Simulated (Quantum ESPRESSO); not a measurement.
# VSe: which magnetic order is lowest, part 2 of 3

A self-consistent run ends on one state, which hangs on the start. Several orders of VSe are started in Quantum ESPRESSO and their energies compared.

Quantum ESPRESSO 7.5; LDA with U = 3.2 eV on V d (ortho-atomic projectors); plane waves with GBRV 1.5 LDA potentials, no spin-orbit coupling.

So far: Starting point; Run 1, typed as ferro ++.

The database entry behind the starting cell is an old determination (1939), so it need not match the best structure at ambient conditions.

### Step 3. Start 2: antiferro +−

Contents of pw.in:

```
&CONTROL
  calculation = 'scf'
  prefix = 'pwscf'
  outdir = './tmp'
  pseudo_dir = './pseudo'
  disk_io = 'nowf'
/
&SYSTEM
  ibrav = 0
  celldm(1) = 8
  nat = 4
  ntyp = 3
  ecutwfc = 24
  ecutrho = 288
  nbnd = 27
  occupations = 'smearing'
  smearing = 'fd'
  degauss = 0.00073499
  nspin = 2
  starting_magnetization(1) = 0.1538
  starting_magnetization(2) = -0.1538
  starting_magnetization(3) = 0
/
&ELECTRONS
  conv_thr = 8d-09
  electron_maxstep = 150
  mixing_beta = 0.3
/
ATOMIC_SPECIES
V1     50.9415 v_lda_v1.4.uspp.F.UPF
V2     50.9415 v_lda_v1.4.uspp.F.UPF
Se     78.9710 se_lda_v1.uspp.F.UPF
CELL_PARAMETERS alat
   0.8461248723012    0.0000000000000    0.0000000000000
  -0.4230624361506    0.7327656341971    0.0000000000000
   0.0000000000000    0.0000000000000    1.4154048673447
ATOMIC_POSITIONS crystal
V1      0.0000000000    0.0000000000    0.0000000000
V2      0.0000000000    0.0000000000    0.5000000000
Se      0.3333333333    0.6666666667    0.2500000000
Se      0.6666666667    0.3333333333    0.7500000000
K_POINTS automatic
8 8 4 0 0 0
HUBBARD {ortho-atomic}
U V1-3d 3.2000
U V2-3d 3.2000
```

Run with:

```console
OMP_NUM_THREADS=1 mpirun -n 2 pw.x -nk 2 -in pw.in > pw.out
```

The log of the run:

```text
[banner, memory and clock lines left out]
Program PWSCF v.7.5 starts

     Message from routine setup:
     using ibrav=0 with symmetry is DISCOURAGED, use correct ibrav instead

     bravais-lattice index     =            0
     lattice parameter (alat)  =       8.0000  a.u.
     unit-cell volume          =     449.3143 (a.u.)^3
     number of atoms/cell      =            4
     number of atomic types    =            3
     number of electrons       =        38.00
     number of Kohn-Sham states=           27
     kinetic-energy cutoff     =      24.0000  Ry
     charge density cutoff     =     288.0000  Ry
     scf convergence threshold =      8.0E-09
     mixing beta               =       0.3000
     number of iterations used =            8  plain     mixing
     Exchange-correlation= SLA  PZ   NOGX NOGC
                           (   1   1   0   0   0   0   0)
     Hubbard projectors: ortho-atomic
     Hubbard parameters of DFT+U (Dudarev formulation) in eV:
     U(V1-3d) =  3.2000
     U(V2-3d) =  3.2000

     Internal variables: lda_plus_u =T, lda_plus_u_kind = 0

     Internal variables: orbital_resolved =F, hub_pot_fix =F, apply_U = F

     celldm(1)=   8.000000  celldm(2)=   0.000000  celldm(3)=   0.000000
     celldm(4)=   0.000000  celldm(5)=   0.000000  celldm(6)=   0.000000

     crystal axes: (cart. coord. in units of alat)
               a(1) = (   0.846125   0.000000   0.000000 )
               a(2) = (  -0.423062   0.732766   0.000000 )
               a(3) = (   0.000000   0.000000   1.415405 )

     reciprocal axes: (cart. coord. in units 2 pi/alat)
               b(1) = (  1.181859  0.682346 -0.000000 )
               b(2) = (  0.000000  1.364693  0.000000 )
               b(3) = (  0.000000 -0.000000  0.706512 )

     PseudoPot. # 1 for V  read from file:
     v_lda_v1.4.uspp.F.UPF
     Pseudo is Ultrasoft + core correction, Zval = 13.0

     PseudoPot. # 2 for V  read from file:
     v_lda_v1.4.uspp.F.UPF
     Pseudo is Ultrasoft + core correction, Zval = 13.0

     PseudoPot. # 3 for Se read from file:
     se_lda_v1.uspp.F.UPF
     Pseudo is Ultrasoft + core correction, Zval =  6.0

     atomic species   valence    mass     pseudopotential
     V1               13.00    50.94150     V ( 1.00)
     V2               13.00    50.94150     V ( 1.00)
     Se                6.00    78.97100     Se( 1.00)

     Starting magnetic structure
     atomic species   magnetization
     V1              0.154
     V2             -0.154
     Se              0.000

     12 Sym. Ops., with inversion, found

   Cartesian axes

     site n.     atom                  positions (alat units)
         1        V1     tau(   1) = (   0.0000000   0.0000000   0.0000000  )
         2        V2     tau(   2) = (   0.0000000   0.0000000   0.7077024  )
         3        Se     tau(   3) = (  -0.0000000   0.4885104   0.3538512  )
         4        Se     tau(   4) = (   0.4230624   0.2442552   1.0615537  )

     number of k points=    35  Fermi-Dirac smearing, width (Ry)=  0.0007
                       cart. coord. in units 2pi/alat
        k(    1) = (   0.0000000   0.0000000   0.0000000), wk =   0.0039062
        k(    2) = (   0.0000000   0.0000000   0.1766279), wk =   0.0078125
        k(    3) = (   0.0000000   0.0000000  -0.3532558), wk =   0.0039062
        k(    4) = (   0.0000000   0.1705866   0.0000000), wk =   0.0234375
        k(    5) = (   0.0000000   0.1705866   0.1766279), wk =   0.0234375
        [... 30 further k-points ...]

     Dense  grid:    37081 G-vectors     FFT dimensions: (  40,  40,  64)

     Smooth grid:     7163 G-vectors     FFT dimensions: (  24,  24,  36)

     Check: negative core charge=   -0.000001
     Generating pointlists ...
     new r_m :   0.2488 (alat units)  1.9906 (a.u.) for type    1
     new r_m :   0.2488 (alat units)  1.9906 (a.u.) for type    2
     new r_m :   0.2488 (alat units)  1.9906 (a.u.) for type    3

     Initial potential from superposition of free atoms

     starting charge      37.9978, renormalised to      38.0000

     negative rho (up, down):  6.723E-04 6.723E-04

     STARTING HUBBARD OCCUPATIONS:

     =================== HUBBARD OCCUPATIONS ===================
     ------------------------ ATOM    1 ------------------------
     Tr[ns(  1)] (up, down, total) =   3.00000  0.00000  3.00000
     Atomic magnetic moment for atom   1 =   3.00000
     [... lines left out ...]
     ------------------------ ATOM    2 ------------------------
     Tr[ns(  2)] (up, down, total) =   0.00000  3.00000  3.00000
     Atomic magnetic moment for atom   2 =  -3.00000
     [... lines left out ...]
     Number of occupied Hubbard levels =    6.0000

     Atomic wfc used for Hubbard projectors are orthogonalized

     Starting wfcs are   28 randomized atomic wfcs

     Self-consistent Calculation

     iteration #  1     ecut=    24.00 Ry     beta= 0.30
     Davidson diagonalization with overlap
     ethr =  1.00E-02,  avg # of iterations =  3.3

     =================== HUBBARD OCCUPATIONS ===================
     ------------------------ ATOM    1 ------------------------
     Tr[ns(  1)] (up, down, total) =   3.51078  0.55294  4.06372
     Atomic magnetic moment for atom   1 =   2.95784
     [... lines left out ...]
     ------------------------ ATOM    2 ------------------------
     Tr[ns(  2)] (up, down, total) =   0.55291  3.51119  4.06410
     Atomic magnetic moment for atom   2 =  -2.95828
     [... lines left out ...]
     Number of occupied Hubbard levels =    8.1278

     Threshold (ethr) on eigenvalues was too large:
     Diagonalizing with lowered threshold

     Davidson diagonalization with overlap
     ethr =  2.55E-04,  avg # of iterations =  2.9

     negative rho (up, down):  7.126E-04 7.126E-04

     total energy              =    -376.10913275 Ry
     estimated scf accuracy    <       0.09254498 Ry

     total magnetization       =     0.00 Bohr mag/cell
     absolute magnetization    =     5.87 Bohr mag/cell

     iteration #  2     ecut=    24.00 Ry     beta= 0.30
     Davidson diagonalization with overlap
     ethr =  2.44E-04,  avg # of iterations =  1.1

     negative rho (up, down):  7.567E-04 7.567E-04

     total energy              =    -376.14847461 Ry
     estimated scf accuracy    <       0.05535074 Ry

     total magnetization       =     0.00 Bohr mag/cell
     absolute magnetization    =     5.69 Bohr mag/cell

     [... further iterations left out ...]

     iteration # 11     ecut=    24.00 Ry     beta= 0.30
     Davidson diagonalization with overlap
     ethr =  1.58E-09,  avg # of iterations =  2.0

     negative rho (up, down):  2.206E-03 2.206E-03

     total energy              =    -376.16506466 Ry
     estimated scf accuracy    <       0.00000008 Ry

     total magnetization       =    -0.00 Bohr mag/cell
     absolute magnetization    =     5.80 Bohr mag/cell

     iteration # 12     ecut=    24.00 Ry     beta= 0.30
     Davidson diagonalization with overlap
     ethr =  2.10E-10,  avg # of iterations =  2.3

     negative rho (up, down):  2.206E-03 2.206E-03

     Magnetic moment per site  (integrated on atomic sphere of radius R)
     atom   1 (R=0.249)  charge= 11.1596  magn=  2.4055
     atom   2 (R=0.249)  charge= 11.1596  magn= -2.4055
     atom   3 (R=0.249)  charge=  4.0814  magn=  0.0000
     atom   4 (R=0.249)  charge=  4.0814  magn=  0.0000

     End of self-consistent calculation

     =================== HUBBARD OCCUPATIONS ===================
     ------------------------ ATOM    1 ------------------------
     Tr[ns(  1)] (up, down, total) =   3.39179  0.51100  3.90279
     Atomic magnetic moment for atom   1 =   2.88078
     [... lines left out ...]
     ------------------------ ATOM    2 ------------------------
     Tr[ns(  2)] (up, down, total) =   0.51100  3.39179  3.90280
     Atomic magnetic moment for atom   2 =  -2.88079
     [... lines left out ...]
     Number of occupied Hubbard levels =    7.8056

     [... lines left out ...]
     the Fermi energy is    12.7985 ev

!    total energy              =    -376.16506542 Ry
     estimated scf accuracy    <          4.7E-09 Ry
     smearing contrib. (-TS)   =       0.00000000 Ry
     internal energy E=F+TS    =    -376.16506542 Ry

     The total energy is F=E-TS. E is the sum of the following terms:
     one-electron contribution =    -134.44018257 Ry
     hartree contribution      =      84.19059421 Ry
     xc contribution           =     -98.09539639 Ry
     ewald contribution        =    -228.03800413 Ry
     Hubbard energy            =       0.21792346 Ry

     total magnetization       =     0.00 Bohr mag/cell
     absolute magnetization    =     5.80 Bohr mag/cell

     convergence has been achieved in  12 iterations
```

Elapsed: 20 s, on 2 MPI ranks of Intel Xeon Platinum 8488C (Sapphire Rapids), shared host; peak memory 0.31 GiB; 40 s of CPU time.

Spin moment in the atom's sphere by atom:

```tsv
atom	spin moment in the atom's sphere (μB)
V1	2.41
V2	-2.41
Se3	0.00
Se4	0.00
```

Read from the output:

```
smearing term TS       : 0 eV
magnetization          : 0 μB
absolute magnetization : 5.802 μB
final state            : antiferromagnetic
```

### Step 4. Run 3 (antiferro q=(0,0,1/2) +−+−)

The cell is doubled to 8 atoms to hold this order. The wavevector q is in fractions of the reciprocal vectors of the crystal's primitive cell, as the cells of these inputs are built from it; moments change sign between cells as cos(2π q·R).

pw.in: that of step 3 with these lines changed.

```diff
@@ -10,3 +10,3 @@
   celldm(1) = 8
-  nat = 4
+  nat = 8
   ntyp = 3
@@ -14,3 +14,3 @@
   ecutrho = 288
-  nbnd = 27
+  nbnd = 50
   occupations = 'smearing'
@@ -24,3 +24,3 @@
 &ELECTRONS
-  conv_thr = 8d-09
+  conv_thr = 1.6d-08
   electron_maxstep = 150
@@ -35,3 +35,3 @@
   -0.4230624361506    0.7327656341971    0.0000000000000
-   0.0000000000000    0.0000000000000    1.4154048673447
+   0.0000000000000    0.0000000000000    2.8308097346894
 ATOMIC_POSITIONS crystal
@@ -39,6 +39,10 @@
 V2      0.0000000000    0.0000000000    0.5000000000
-Se      0.3333333333    0.6666666667    0.2500000000
-Se      0.6666666667    0.3333333333    0.7500000000
+V1      0.0000000000    0.0000000000    0.2500000000
+V2      0.0000000000    0.0000000000    0.7500000000
+Se      0.3333333333    0.6666666667    0.1250000000
+Se      0.3333333333    0.6666666667    0.6250000000
+Se      0.6666666667    0.3333333333    0.3750000000
+Se      0.6666666667    0.3333333333    0.8750000000
 K_POINTS automatic
-8 8 4 0 0 0
+8 8 2 0 0 0
 HUBBARD {ortho-atomic}
```

The log of the run:

```text
     [... lines left out ...]
Program PWSCF v.7.5 starts
     [... lines left out ...]
     number of atoms/cell      =            8
     [... lines left out ...]
     number of electrons       =        76.00
     number of Kohn-Sham states=           50
     kinetic-energy cutoff     =      24.0000  Ry
     charge density cutoff     =     288.0000  Ry
     scf convergence threshold =      1.6E-08
     [... lines left out ...]
     12 Sym. Ops. (no inversion) found ( 6 have fractional translation)
     [... lines left out ...]
     number of k points=    20  Fermi-Dirac smearing, width (Ry)=  0.0007
     [... lines left out ...]
     iteration # 13     ecut=    24.00 Ry     beta= 0.30
     [... lines left out ...]
     Magnetic moment per site  (integrated on atomic sphere of radius R)
     atom   1 (R=0.249)  charge= 11.1635  magn=  2.4399
     atom   2 (R=0.249)  charge= 11.1636  magn= -2.4399
     atom   3 (R=0.249)  charge= 11.1635  magn=  2.4399
     atom   4 (R=0.249)  charge= 11.1636  magn= -2.4399
     atom   5 (R=0.249)  charge=  4.0832  magn= -0.0211
     atom   6 (R=0.249)  charge=  4.0832  magn=  0.0211
     atom   7 (R=0.249)  charge=  4.0795  magn=  0.0000
     atom   8 (R=0.249)  charge=  4.0795  magn=  0.0000
     [... lines left out ...]
     Tr[ns(  1)] (up, down, total) =   3.41243  0.48861  3.90104
     [... lines left out ...]
     Tr[ns(  2)] (up, down, total) =   0.48862  3.41244  3.90106
     [... lines left out ...]
     Tr[ns(  3)] (up, down, total) =   3.41243  0.48861  3.90104
     [... lines left out ...]
     Tr[ns(  4)] (up, down, total) =   0.48862  3.41244  3.90106
     [... lines left out ...]
     the Fermi energy is    12.3806 ev
!    total energy              =    -752.31396152 Ry
     estimated scf accuracy    <       0.00000001 Ry
     smearing contrib. (-TS)   =       0.00000000 Ry
     [... lines left out ...]
     total magnetization       =    -0.00 Bohr mag/cell
     absolute magnetization    =    11.87 Bohr mag/cell
     convergence has been achieved in  13 iterations
```

Wall time 54 s (2 MPI ranks); peak memory 0.5 GiB; 1.8 min of CPU time.

Spin moment in the atom's sphere by atom:

```tsv
atom	spin moment in the atom's sphere (μB)
V1	2.44
V2	-2.44
V3	2.44
V4	-2.44
Se5	-0.02
Se6	0.02
Se7	0.00
Se8	0.00
```

This step gave:

- smearing term TS: 0 eV
- magnetization: 0 μB
- absolute magnetization: 11.87 μB
- final state: antiferromagnetic

### Step 5. Start 4: antiferro q=(0,1/2,0) +−+−

This order needs a doubled cell of 8 atoms.

Contents of pw.in:

```
&CONTROL
  calculation = 'scf'
  prefix = 'pwscf'
  outdir = './tmp'
  pseudo_dir = './pseudo'
  disk_io = 'nowf'
/
&SYSTEM
  ibrav = 0
  celldm(1) = 8
  nat = 8
  ntyp = 3
  ecutwfc = 24
  ecutrho = 288
  nbnd = 50
  occupations = 'smearing'
  smearing = 'fd'
  degauss = 0.00073499
  nspin = 2
  starting_magnetization(1) = 0.1538
  starting_magnetization(2) = -0.1538
  starting_magnetization(3) = 0
/
&ELECTRONS
  conv_thr = 1.6d-08
  electron_maxstep = 150
  mixing_beta = 0.3
/
ATOMIC_SPECIES
V1     50.9415 v_lda_v1.4.uspp.F.UPF
V2     50.9415 v_lda_v1.4.uspp.F.UPF
Se     78.9710 se_lda_v1.uspp.F.UPF
CELL_PARAMETERS alat
   0.8461248723012    0.0000000000000    0.0000000000000
  -0.8461248723012    1.4655312683942    0.0000000000000
   0.0000000000000    0.0000000000000    1.4154048673447
ATOMIC_POSITIONS crystal
V1      0.0000000000    0.0000000000    0.0000000000
V2      0.0000000000    0.5000000000    0.0000000000
V1      0.0000000000    0.0000000000    0.5000000000
V2      0.0000000000    0.5000000000    0.5000000000
Se      0.3333333333    0.3333333334    0.2500000000
Se      0.3333333333    0.8333333333    0.2500000000
Se      0.6666666667    0.1666666666    0.7500000000
Se      0.6666666667    0.6666666666    0.7500000000
K_POINTS automatic
8 4 4 0 0 0
HUBBARD {ortho-atomic}
U V1-3d 3.2000
U V2-3d 3.2000
```

The log of the run:

```text
     [... lines left out ...]
Program PWSCF v.7.5 starts
     [... lines left out ...]
     number of atoms/cell      =            8
     [... lines left out ...]
     number of electrons       =        76.00
     number of Kohn-Sham states=           50
     kinetic-energy cutoff     =      24.0000  Ry
     charge density cutoff     =     288.0000  Ry
     scf convergence threshold =      1.6E-08
     [... lines left out ...]
      8 Sym. Ops., with inversion, found ( 4 have fractional translation)
     [... lines left out ...]
     number of k points=    39  Fermi-Dirac smearing, width (Ry)=  0.0007
     [... lines left out ...]
     iteration # 17     ecut=    24.00 Ry     beta= 0.30
     [... lines left out ...]
     Magnetic moment per site  (integrated on atomic sphere of radius R)
     atom   1 (R=0.249)  charge= 11.1584  magn=  2.4173
     atom   2 (R=0.249)  charge= 11.1585  magn= -2.4173
     atom   3 (R=0.249)  charge= 11.1584  magn=  2.4173
     atom   4 (R=0.249)  charge= 11.1585  magn= -2.4173
     atom   5 (R=0.249)  charge=  4.0798  magn=  0.0009
     atom   6 (R=0.249)  charge=  4.0809  magn= -0.0009
     atom   7 (R=0.249)  charge=  4.0809  magn= -0.0009
     atom   8 (R=0.249)  charge=  4.0798  magn=  0.0009
     [... lines left out ...]
     Tr[ns(  1)] (up, down, total) =   3.40378  0.49925  3.90303
     [... lines left out ...]
     Tr[ns(  2)] (up, down, total) =   0.49925  3.40378  3.90303
     [... lines left out ...]
     Tr[ns(  3)] (up, down, total) =   3.40378  0.49925  3.90303
     [... lines left out ...]
     Tr[ns(  4)] (up, down, total) =   0.49925  3.40378  3.90303
     [... lines left out ...]
     the Fermi energy is    12.7424 ev
!    total energy              =    -752.31535788 Ry
     estimated scf accuracy    <          1.8E-09 Ry
     smearing contrib. (-TS)   =      -0.00000000 Ry
     [... lines left out ...]
     total magnetization       =     0.00 Bohr mag/cell
     absolute magnetization    =    11.70 Bohr mag/cell
     convergence has been achieved in  17 iterations
```

It took 1.8 min on 2 MPI ranks; peak memory 0.57 GiB.

Read from the output:

```yaml
smearing_term_ts: 2.68e-13 eV
magnetization: 0 μB
absolute_magnetization: 11.70 μB
final_state: antiferromagnetic
largest_moment: 2.417 μB
```

### Step 6. Start 5: no spin polarisation

Contents of pw.in:

```
&CONTROL
  calculation = 'scf'
  prefix = 'pwscf'
  outdir = './tmp'
  pseudo_dir = './pseudo'
  disk_io = 'nowf'
/
&SYSTEM
  ibrav = 0
  celldm(1) = 8
  nat = 4
  ntyp = 2
  ecutwfc = 24
  ecutrho = 288
  nbnd = 27
  occupations = 'smearing'
  smearing = 'fd'
  degauss = 0.00073499
/
&ELECTRONS
  conv_thr = 8d-09
  electron_maxstep = 150
  mixing_beta = 0.3
/
ATOMIC_SPECIES
V      50.9415 v_lda_v1.4.uspp.F.UPF
Se     78.9710 se_lda_v1.uspp.F.UPF
CELL_PARAMETERS alat
   0.8461248723012    0.0000000000000    0.0000000000000
  -0.4230624361506    0.7327656341971    0.0000000000000
   0.0000000000000    0.0000000000000    1.4154048673447
ATOMIC_POSITIONS crystal
V       0.0000000000    0.0000000000    0.0000000000
V       0.0000000000    0.0000000000    0.5000000000
Se      0.3333333333    0.6666666667    0.2500000000
Se      0.6666666667    0.3333333333    0.7500000000
K_POINTS automatic
8 8 4 0 0 0
HUBBARD {ortho-atomic}
U V-3d 3.2000
```

The log of the run:

```text
     [... lines left out ...]
Program PWSCF v.7.5 starts
     [... lines left out ...]
     number of atoms/cell      =            4
     [... lines left out ...]
     number of electrons       =        38.00
     number of Kohn-Sham states=           27
     kinetic-energy cutoff     =      24.0000  Ry
     charge density cutoff     =     288.0000  Ry
     scf convergence threshold =      8.0E-09
     [... lines left out ...]
     24 Sym. Ops., with inversion, found (12 have fractional translation)
     [... lines left out ...]
     number of k points=    30  Fermi-Dirac smearing, width (Ry)=  0.0007
     [... lines left out ...]
     iteration # 21     ecut=    24.00 Ry     beta= 0.30
     [... lines left out ...]
     Tr[ns(  1)] =   4.07980
     [... lines left out ...]
     Tr[ns(  2)] =   4.07980
     [... lines left out ...]
     the Fermi energy is    12.5780 ev
!    total energy              =    -375.92574110 Ry
     estimated scf accuracy    <          1.7E-09 Ry
     smearing contrib. (-TS)   =      -0.00005796 Ry
     [... lines left out ...]
     convergence has been achieved in  21 iterations
```

The job ended after 16 s (2 MPI ranks; peak memory 0.25 GiB).

This step gave:

| Property | Result |
| --- | --- |
| smearing term TS | 7.89e-4 eV |
| final state | non-magnetic (no spin polarisation) |

### Step 7. Energies of the orders

An order is kept where moments of 0.15 μB or more survive with the typed signs; meshes match where a doubled cell samples the same k points as the first cell.

Orders:

```tsv
start	final state	typed order kept	energy over the lowest (meV a seeded atom)	largest site moment (μB)	net moment (μB a cell of the first run)	mesh matched	CPU time (s)
ferro ++	ferromagnetic	yes	131.5	2.503	6	yes	39.79
antiferro +-	antiferromagnetic	yes	0	2.405	0	yes	40.29
antiferro q=(0,0,1/2) +-+-	antiferromagnetic	yes	55	2.44	0	yes	108
antiferro q=(0,1/2,0) +-+-	antiferromagnetic	yes	50.25	2.417	0	yes	210.6
no spin polarisation	non-magnetic	-	1628	0	0	yes	31.13
```

(Part 2 of 3 ends here.)

[Logs and program files are shortened in this print: banners, set-up blocks, solver, clock and traceback lines can be left out without a mark of their own.]

[Logs are printed without paths, hosts, clocks, repeated set-up lines and the standing remarks that a program may print on its own settings, such as how far it seeks lower states.]

[Hosts, paths, dates, database ids (printed as entryN), source tags and the programs' standing remarks are cut or masked in the printed files.]

[Where a cell is said to come from a database of computed structures, the database is the Materials Project.]
